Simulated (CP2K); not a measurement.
# Core excitations of methane

Aim: the absorption lines of gas-phase methane (C K edge), atom by atom, and how they depend on functional, basis and the core-level correction. Measured (soft X-ray absorption with high-harmonic source, reported in Few-femtosecond electronic and structural rearrangements of CH$_4^+$ driven by the Jahn-Teller effect, arxiv:2311.14013, 2023): C 1s → 3p (2t2) at 288 eV.

Calculated with CP2K 2026.2; linear-response TDDFT with core-valence separation, all-electron GAPW.

**1. The starting structure**

Bond lengths: C1–H2 1.092 Å, C1–H3 1.092 Å, C1–H4 1.092 Å, C1–H5 1.092 Å. Angles: H2–C1–H3 109.5°, H2–C1–H4 109.5°, H2–C1–H5 109.5°, H3–C1–H4 109.5°, H3–C1–H5 109.5°, H4–C1–H5 109.5°.

**2. Relaxing the start structure**

The start structure is a rough guess, built from the bonding pattern.

Input file run.inp:

```
&GLOBAL
  PROJECT mol
  RUN_TYPE GEO_OPT
  PRINT_LEVEL LOW
  PREFERRED_DIAG_LIBRARY SCALAPACK
&END GLOBAL
&MOTION
  &GEO_OPT
    OPTIMIZER BFGS
    MAX_ITER 60
    MAX_FORCE 6.0E-4
    MAX_DR 6.0E-3
    RMS_DR 3.0E-3
  &END GEO_OPT
&END MOTION
&FORCE_EVAL
  &DFT
    BASIS_SET_FILE_NAME BASIS_MOLOPT_UZH
    POTENTIAL_FILE_NAME POTENTIAL_UZH
    CHARGE 0
    &MGRID
      CUTOFF 320
      REL_CUTOFF 40
    &END MGRID
    &SCF
      EPS_SCF 1.0E-6
      MAX_SCF 60
    &END SCF
    &XC
      &XC_FUNCTIONAL PBE
      &END XC_FUNCTIONAL
    &END XC
  &END DFT
  &SUBSYS
    &CELL
      ABC 9 9 9
      PERIODIC XYZ
    &END CELL
    &TOPOLOGY
      &CENTER_COORDINATES
      &END CENTER_COORDINATES
    &END TOPOLOGY
    &COORD
      C     0.000000   -0.000000   -0.000000
      H    -0.713400   -0.284800   -0.776400
      H     0.116200    1.086000    0.007000
      H    -0.368400   -0.333000    0.972800
      H     0.965600   -0.468200   -0.203400
    &END COORD
    &KIND C
      BASIS_SET TZV2P-MOLOPT-PBE-GTH-q4
      POTENTIAL GTH-PBE-q4
    &END KIND
    &KIND H
      BASIS_SET TZV2P-MOLOPT-PBE-GTH-q1
      POTENTIAL GTH-PBE-q1
    &END KIND
  &END SUBSYS
&END FORCE_EVAL
```

Command:

```bash
$ OMP_NUM_THREADS=2 cp2k.psmp -i run.inp -o run.out
```

Numbers of over 12 decimals in the logs are rounded to 6 here.

Log:

```text
 [... set-up and first SCF ...]
    12 DIIS/Diag.  0.55E-06    0.3     0.00000044        -8.0755937144 -1.15E-12
  *** SCF run converged in    12 steps ***
  Electronic density on regular grids:         -7.9999999999        0.0000000001
  Core density on regular grids:                7.9999999994       -0.0000000006
  Total charge density on r-space grids:       -0.0000000006
  Total charge density g-space grids:          -0.0000000006
  Overlap energy of the core charge distribution:               1.2119e-06
[...]
Total charge density on r-space grids:       -0.0000000006
  Total charge density g-space grids:          -0.0000000006
  Overlap energy of the core charge distribution:               1.08995e-06
  Self energy of the core charge distribution:                -18.956929
  Core Hamiltonian energy:                                      6.180626
  Hartree energy:                                               7.873562
  Exchange-correlation energy:                                 -3.172892
  Total energy:                                                -8.075631
 ENERGY| Total FORCE_EVAL ( QS ) energy [hartree]             -8.075631
```

Wall time 12 s (2 threads of Arm Neoverse V1, shared host); peak memory 0.49 GiB.

The optimisation converged. Bond lengths (Å): C–H 1.096.

**3. C K edge, PBEh(45%), aug-cc-pVTZ**

One atom of each bonding pattern is excited: C1 (bonded to 4 H).

Input file run.inp:

```
&GLOBAL
  PROJECT mol
  RUN_TYPE ENERGY
  PRINT_LEVEL LOW
  PREFERRED_DIAG_LIBRARY SCALAPACK
&END GLOBAL
&FORCE_EVAL
  &DFT
    BASIS_SET_FILE_NAME EMSL_BASIS_SETS
    POTENTIAL_FILE_NAME POTENTIAL
    AUTO_BASIS RI_XAS MEDIUM
    CHARGE 0
    &MGRID
      CUTOFF 300
      REL_CUTOFF 50
      NGRIDS 5
    &END MGRID
    &QS
      METHOD GAPW
    &END QS
    &POISSON
      PERIODIC NONE
      PSOLVER WAVELET
    &END POISSON
    &SCF
      SCF_GUESS ATOMIC
      EPS_SCF 1.0E-07
      MAX_SCF 60
    &END SCF
    &XC
      &XC_FUNCTIONAL
        &HYB_GGA_XC_PBEH
          _BETA 0.45
        &END HYB_GGA_XC_PBEH
      &END XC_FUNCTIONAL
      &HF
        FRACTION 0.45
        &MEMORY
          MAX_MEMORY 3600
        &END MEMORY
      &END HF
    &END XC
    &XAS_TDP
      &DONOR_STATES
        DEFINE_EXCITED BY_INDEX
        ATOM_LIST 1
        STATE_TYPES 1s
        N_SEARCH 1
        LOCALIZE
      &END DONOR_STATES
      TAMM_DANCOFF T
      N_EXCITED 30
      GRID C 150 200
      &KERNEL
        RI_REGION 3
        &XC_FUNCTIONAL
          &HYB_GGA_XC_PBEH
            _BETA 0.45
          &END HYB_GGA_XC_PBEH
        &END XC_FUNCTIONAL
        &EXACT_EXCHANGE
          FRACTION 0.45
        &END EXACT_EXCHANGE
      &END KERNEL
    &END XAS_TDP
    &LOCALIZE
    &END LOCALIZE
  &END DFT
  &SUBSYS
    &CELL
      ABC 10 10 10
      PERIODIC NONE
    &END CELL
    &TOPOLOGY
      &CENTER_COORDINATES
      &END CENTER_COORDINATES
    &END TOPOLOGY
    &COORD
      C     0.000155    0.000083    0.000144
      H    -0.715948   -0.285791   -0.779074
      H     0.116528    1.089966    0.006948
      H    -0.369811   -0.334331    0.976230
      H     0.969076   -0.469926   -0.204248
    &END COORD
    &KIND C
      BASIS_SET aug-cc-pVTZ
      POTENTIAL ALL
    &END KIND
    &KIND H
      BASIS_SET aug-cc-pVTZ
      POTENTIAL ALL
    &END KIND
  &END SUBSYS
&END FORCE_EVAL
```

Log:

```text
[banner, memory and clock lines left out]
 [... set-up lines ...]
 [... banner ...]
 TOTAL NUMBERS AND MAXIMUM NUMBERS
  Total number of            - Atomic kinds:                                   2
                             - Atoms:                                          5
                             - Shell sets:                                    49
                             - Shells:                                        50
                             - Primitive Cartesian functions:                 66
                             - Cartesian basis functions:                    155
                             - Spherical basis functions:                    138
  Maximum angular momentum of the orbital basis functions:                     3
 SCF PARAMETERS         Density guess:                                    ATOMIC
                        max_scf:                                              60
                        max_scf_history:                                       0
                        max_diis:                                              4
                        eps_scf:                                        1.00E-07
                        eps_scf_history:                                0.00E+00
                        eps_diis:                                       1.00E-01
                        eps_eigval:                                     1.00E-05
                        level_shift [a.u.]:                             0.000000
                        Mixing method:                           DIRECT_P_MIXING
                        No outer SCF
 Extrapolation method: initial_guess
 Number of electrons:                                                         10
 Number of occupied orbitals:                                                  5
 Number of molecular orbitals:                                                 5
 Number of orbital functions:                                                138
 Number of independent orbital functions:                                    138
 SCF WAVEFUNCTION OPTIMIZATION
  Step     Update method      Time    Convergence         Total energy    Change
     1 P_Mix/Diag. 0.40E+00    4.4     0.21710743       -40.4592911386 -4.05E+01
     2 P_Mix/Diag. 0.40E+00    1.1     0.15805601       -40.4275018397  3.18E-02
     3 P_Mix/Diag. 0.40E+00    1.1     0.11044160       -40.4334546640 -5.95E-03
     4 P_Mix/Diag. 0.40E+00    1.1     0.07173889       -40.4475541922 -1.41E-02
     5 DIIS/Diag.  0.43E-02    1.1     0.04877791       -40.4599327184 -1.24E-02
     6 DIIS/Diag.  0.12E-02    1.1     0.00035547       -40.4841937109 -2.43E-02
     7 DIIS/Diag.  0.20E-02    1.1     0.00073896       -40.4841926980  1.01E-06
     8 DIIS/Diag.  0.67E-03    1.1     0.00010671       -40.4841941137 -1.42E-06
     9 DIIS/Diag.  0.78E-05    1.1     0.00000418       -40.4841942629 -1.49E-07
    10 DIIS/Diag.  0.17E-05    1.1     0.00000062       -40.4841942630 -5.33E-11
    11 DIIS/Diag.  0.15E-06    1.1     0.00000005       -40.4841942630 -1.41E-12
  *** SCF run converged in    11 steps ***
  Electronic density on regular grids:         -8.2560880733        1.7439119267
  Core density on regular grids:               10.0000000000       -0.0000000000
  Hard and soft densities (Lebedev):          -64.2468150552      -62.5029031506
  Total Rho_soft + Rho1_hard - Rho1_soft       -9.9999999779
  Total charge density (r-space):               0.0000000221
  Total Rho_soft + Rho0_soft (g-space):         0.0000000021
  Overlap energy of the core charge distribution:               2.9942e-06
  Self energy of the core charge distribution:                -34.754642
  Core Hamiltonian energy:                                     -5.315092
  Hartree energy:                                              14.106760
  Exchange-correlation energy:                                 -1.974095
  Hartree-Fock Exchange energy:                                -2.958960
  GAPW| Exc from hard and soft atomic rho1:                    -1.916005
  GAPW| local Eh = 1 center integrals:                         -7.672163
  Total energy:                                               -40.484194
  !===========================================================================!
  !                              XAS TDP                                      !
  !    Starting TDDFPT driven X-rays absorption spectroscopy calculations     !
  !===========================================================================!
  # Create and initialize the XAS_TDP environment
 LOCALIZE| The spread relative to a set of orbitals is computed
 LOCALIZE| Orbitals to be localized: Those with index between          1 and        1
 LOCALIZE| Spread defined by the Berry phase operator
 LOCALIZE| Optimal unitary transformation generated by Jacobi algorithm
  XAS_TDP| Reference calculation: Restricted Closed-Shell Kohn-Sham
  XAS_TDP| Tamm-Dancoff Approximation (TDA): On
  XAS_TDP| Transition Dipole Representation: VELOCITY
  XAS_TDP| EPS_PGF_XAS: 1.0E-05 (= EPS_PGF_ORB)
  XAS_TDP| EPS_FILTER: 1.0E-10
  XAS_TDP| Radial Grid(s) Info: Kind,  na,  nr
                                   C, 150, 200
  XAS_TDP| RI Region's Radius:  3.00 Ang
  XAS_TDP| XC Kernel Functional(s) used for the kernel:
 [... set-up lines ...]
  XAS_TDP| Exact Exchange Kernel: Yes
  EXACT_EXCHANGE| Scale: 0.450
  EXACT_EXCHANGE| Potential : Coulomb
  EXACT_EXCHANGE| EPS_SCREENING: 1.0E-08
  XAS_TDP| Overlap matrix occupation:  1.00
  # Localizing core orbitals for better identification
    Spread Functional     sum_in -w_i ln(|z_in|^2)    sum_in w_i(1-|z_in|^2)
                          sum_in w_i(1-|z_in|^2)/n
    Initial Spread (Berry) :                 0.0985970209        0.0984181200
                                             0.0984181200
    Localization by iterative Jacobi rotation
    Localization  for spin   1 converged in      1 iterations
    Spread Functional     sum_in -w_i ln(|z_in|^2)    sum_in w_i(1-|z_in|^2)
                          sum_in w_i(1-|z_in|^2)/n
    Total Spread (Berry) :                   0.0985970209        0.0984181200
                                             0.0984181200
  # Diagonalize localized MOs wrt the KS matrix in the subspace of each excited
    atom for better donor state identification.
  # Assign the relevant subset of the    1  lowest energy MOs to excited atoms
                    Associated    Associated        Distance to   MO spread (Ang^2)
  Spin  MO index    atom index     atom kind    MO center (Ang)   -w_i ln(|z_ij|^2)
     1         1             1             C          8.951E-08           2.761E-02
  # Integrating the xc kernel on the atomic grids ...
      Excited atom, natoms in RI_REGION:
                 1                    5
  # Computing the RI 3-center Coulomb integrals ...
  # Computing the RI 3-center Exchange integrals for batch    1(/   1) of 1 atoms of kind: C
  # Start of calculations for donor state of type 1s for atom   1 of kind C
    The following localized MO(s) have been associated with the donor state(s)
    based on the overlap with the components of a minimal STO basis:
                                             Spin   MO index     overlap(sum)
                                                1          1          1.00602
    The next best overlap for spin 1 is 0.00000 for MO with index    1
    Mulliken population analysis retricted to the associated MO(s) yields:
                                                  Spin  MO index     charge
                                                     1         1      1.007
    Calculations done:
    First singlet XAS excitation energy (eV):                282.910199
  !===========================================================================!
  !     End of TDDFPT driven X-rays absorption spectroscopy calculations      !
  !===========================================================================!
 ENERGY| Total FORCE_EVAL ( QS ) energy [hartree]            -40.484194
```

The job ended after 21 s (2 threads; peak memory 1.1 GiB).

138 basis functions. The leading line of an atom is its first one with 35 % of the strongest within 2.5 eV of its lowest line over the strength cut. The first lines with a strength over 0.0015, states within 0.01 eV together:

```
              atom  energy (eV)  states  strength, one atom
C1 (bonded to 4 H)       283.98       3              0.0573
                         285.26       3              0.0173
                         286.06       3              0.0483
                         289.89       3              0.0162
                         291.38       3              0.0441
                         292.44       3              0.0177
```

On this uncorrected scale the thresholds (GW2X ionisation energy less its shift, from the run below) lie at C1 285.1 eV; lines above them are discretised continuum.

Broadened with Gaussians of full width 0.5 eV, alike atoms added (oscillator strength per eV; rows of zeros left out):

```
E (eV)    sum
283.50  0.009
283.75  0.061
284.00  0.106
284.25  0.047
284.50  0.005
284.75  0.002
285.00  0.015
285.25  0.032
285.50  0.020
285.75  0.033
286.00  0.086
286.25  0.062
286.50  0.012
286.75  0.001
289.50  0.006
289.75  0.025
290.00  0.026
290.25  0.007
290.50  0.001
290.75  0.001
291.00  0.017
291.25  0.069
291.50  0.070
291.75  0.018
292.00  0.005
292.25  0.022
292.50  0.032
292.75  0.012
293.00  0.001
```

**4. GW2X correction, C K edge**

Changed: GW2X switched on. The orbitals of the earlier run with this functional and basis are copied in, so most of the SCF is skipped.

Edit run.inp of step 3 so:

```diff
@@ -25,3 +25,3 @@
     &SCF
-      SCF_GUESS ATOMIC
+      SCF_GUESS RESTART
       EPS_SCF 1.0E-07
@@ -64,2 +64,4 @@
       &END KERNEL
+      &GW2X
+      &END GW2X
     &END XAS_TDP
```

Log:

```text
 [... SCF ...]
 Total energy:                                               -40.484194
 [...]
  # Start of calculations for donor state of type 1s for atom   1 of kind C
    The following localized MO(s) have been associated with the donor state(s)
    based on the overlap with the components of a minimal STO basis:
                                             Spin   MO index     overlap(sum)
                                                1          1          1.00602
    The next best overlap for spin 1 is 0.00000 for MO with index    1
    Mulliken population analysis retricted to the associated MO(s) yields:
                                                  Spin  MO index     charge
                                                     1         1      1.007
    - GW2X correction for donor MO with spin  1 and MO index    1:
                             iteration                convergence (eV)
                                     1                       12.116684
                                     2                        1.512152
                                     3                        0.010898
                                     4                        0.000001
      Final GW2X shift for this donor MO (eV):   5.433413
    Calculations done:
    First singlet XAS excitation energy (eV):                288.343609
    Ionization potentials for XPS (GW2X):                    290.520475
  !===========================================================================!
  !     End of TDDFPT driven X-rays absorption spectroscopy calculations      !
  !===========================================================================!
 ENERGY| Total FORCE_EVAL ( QS ) energy [hartree]            -40.210600
```

Elapsed: 10 s, on 2 threads; peak memory 1.2 GiB.

The closing ENERGY line (-40.211 Ha) differs from the SCF total energy (-40.484 Ha); it is printed after the GW2X step and isn't used here.

Against PBEh(45%) in aug-cc-pVTZ, the leading line moves by +5.43 eV, to 289.41 eV.

```
atom  GW2X shift (eV)  core ionisation energy (eV)  leading line (eV)  term value (eV)
  C1             5.43                       290.52             289.41             1.11
```

**5. Another functional, C K edge**

Changed: functional from PBEh(45%) to PBE.

Edit run.inp of step 3 so:

```diff
@@ -31,12 +31,5 @@
       &XC_FUNCTIONAL
-        &HYB_GGA_XC_PBEH
-          _BETA 0.45
-        &END HYB_GGA_XC_PBEH
+        &PBE
+        &END PBE
       &END XC_FUNCTIONAL
-      &HF
-        FRACTION 0.45
-        &MEMORY
-          MAX_MEMORY 3600
-        &END MEMORY
-      &END HF
     &END XC
@@ -56,9 +49,5 @@
         &XC_FUNCTIONAL
-          &HYB_GGA_XC_PBEH
-            _BETA 0.45
-          &END HYB_GGA_XC_PBEH
+          &PBE
+          &END PBE
         &END XC_FUNCTIONAL
-        &EXACT_EXCHANGE
-          FRACTION 0.45
-        &END EXACT_EXCHANGE
       &END KERNEL
```

Log:

```text
 [... SCF ...]
 Total energy:                                               -40.463637
 [...]
  # Start of calculations for donor state of type 1s for atom   1 of kind C
    The following localized MO(s) have been associated with the donor state(s)
    based on the overlap with the components of a minimal STO basis:
                                             Spin   MO index     overlap(sum)
                                                1          1          1.01090
    The next best overlap for spin 1 is 0.00000 for MO with index    1
    Mulliken population analysis retricted to the associated MO(s) yields:
                                                  Spin  MO index     charge
                                                     1         1      1.013
    Calculations done:
    First singlet XAS excitation energy (eV):                268.242561
  !===========================================================================!
  !     End of TDDFPT driven X-rays absorption spectroscopy calculations      !
  !===========================================================================!
 ENERGY| Total FORCE_EVAL ( QS ) energy [hartree]            -40.463637
```

Elapsed: 13 s, on 2 threads; peak memory 0.73 GiB.

For C1 the rule picks another line of the list in the two runs, so no shift is given.

**6. Another functional, C K edge**

Changed: functional from PBEh(45%) to BHandHLYP.

Edit run.inp of step 3 so:

```diff
@@ -31,8 +31,7 @@
       &XC_FUNCTIONAL
-        &HYB_GGA_XC_PBEH
-          _BETA 0.45
-        &END HYB_GGA_XC_PBEH
+        &HYB_GGA_XC_BHANDHLYP
+        &END HYB_GGA_XC_BHANDHLYP
       &END XC_FUNCTIONAL
       &HF
-        FRACTION 0.45
+        FRACTION 0.5
         &MEMORY
@@ -56,8 +55,7 @@
         &XC_FUNCTIONAL
-          &HYB_GGA_XC_PBEH
-            _BETA 0.45
-          &END HYB_GGA_XC_PBEH
+          &HYB_GGA_XC_BHANDHLYP
+          &END HYB_GGA_XC_BHANDHLYP
         &END XC_FUNCTIONAL
         &EXACT_EXCHANGE
-          FRACTION 0.45
+          FRACTION 0.5
         &END EXACT_EXCHANGE
```

Log:

```text
 [... SCF ...]
 Total energy:                                               -40.501386
 [...]
  # Start of calculations for donor state of type 1s for atom   1 of kind C
    The following localized MO(s) have been associated with the donor state(s)
    based on the overlap with the components of a minimal STO basis:
                                             Spin   MO index     overlap(sum)
                                                1          1          1.00596
    The next best overlap for spin 1 is 0.00000 for MO with index    1
    Mulliken population analysis retricted to the associated MO(s) yields:
                                                  Spin  MO index     charge
                                                     1         1      1.007
    Calculations done:
    First singlet XAS excitation energy (eV):                284.878511
  !===========================================================================!
  !     End of TDDFPT driven X-rays absorption spectroscopy calculations      !
  !===========================================================================!
 ENERGY| Total FORCE_EVAL ( QS ) energy [hartree]            -40.501386
```

It took 20 s on 2 threads; peak memory 1.1 GiB.

Against PBEh(45%) in aug-cc-pVTZ, the leading line moves by +1.98 eV, to 285.96 eV; the strength of C1's goes from 0.0573 to 0.0727. The next line of C1 over the strength cut lies 1.34 eV higher, against 1.28.

[end of part 1 of 2]

[Banner, clock and machine lines of the logs are left out without a mark of their own.]

[Logs are printed without paths, hosts, clocks, repeated set-up lines and the standing remarks that a program may print on its own settings, such as how far it seeks lower states.]

[Hosts, paths, dates, database ids (printed as entryN), source tags and the programs' standing remarks are cut or masked in the printed files.]
